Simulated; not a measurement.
**Quasi-harmonic thermodynamics of ScAl3 (Pm-3m)**

Symmetry: Pm-3m, No. 221, cubic system. Conventional cell: a = 4.071 Å, b = 4.071 Å, c = 4.071 Å, α = 90.00°, β = 90.00°, γ = 90.00°. Nearest to Sc lie 12 Al at 2.88 Å. Al has 4 Sc at 2.88 Å and 8 Al at 2.88 Å nearest. Farther neighbours are not listed.

```
Sc Al
1.0
     4.07097    0.00000    0.00000
     0.00000    4.07097    0.00000
     0.00000    0.00000    4.07097
Sc Al
1 3
Direct
  0.00000 0.00000 0.00000
  0.50000 0.00000 0.50000
  0.00000 0.50000 0.50000
  0.50000 0.50000 0.00000
```

* method: DFT PBEsol, scalar-relativistic, plane waves, PAW; PAW set soft_1
* program: unnamed code
* settings of one run: cutoff 487.2 eV, 16×16×16 k-mesh, Methfessel-Paxton occupations, smearing width 0.2 eV, search for lower states off, highest temperature 900 K, menu sort converge, 2×2×2 q-mesh, PAW set soft 1
* cost: 4 runs, 12 min in all on 8 threads of Arm Neoverse V2, shared host (the runs of this entry)
* notes: The program’s warnings: thermal expansion settings. C_P at room temperature is 92 % of the classical 3R an atom, so the stiffest modes are still partly frozen out. In this metal the study includes the electrons’ free energy, which adds a term that grows with temperature, so the heat capacities need not level off at 3R.
* settings of these figures: PBEsol, 487.2 eV, k 16×16×16, q 2×2×2
* volume expansion coefficient at 298 K: 40.71 1e-6/K
* C_P at 298 K: 22.93 J/mol-atom/K
* entropy at 298 K: 24.00 J/mol-atom/K
* isothermal bulk modulus at 298 K: 86.55 GPa
* Grüneisen parameter at 298 K: 1.615
* volume at 298 K: 17.12 Å³/atom
* principal linear expansion coefficients at 298 K: 13.57, 13.57, 13.57 1e-6/K

Near room temperature ScAl3 expands by 40.7 × 10⁻⁶/K in volume by PBEsol, with C_P = 22.9 J/(mol K) per mole of atoms and B_T = 86.6 GPa. The q-mesh is coarse, and the expansion can converge slowly with it.

[Logs are printed without paths, hosts, clocks, repeated set-up lines and the standing remarks that a program may print on its own settings, such as how far it seeks lower states.]

[Hosts, paths, dates, database ids (printed as entryN), source tags and the programs' standing remarks are cut or masked in the printed files.]

[A step with changed settings may run another functional than the one named; its input shows which.]
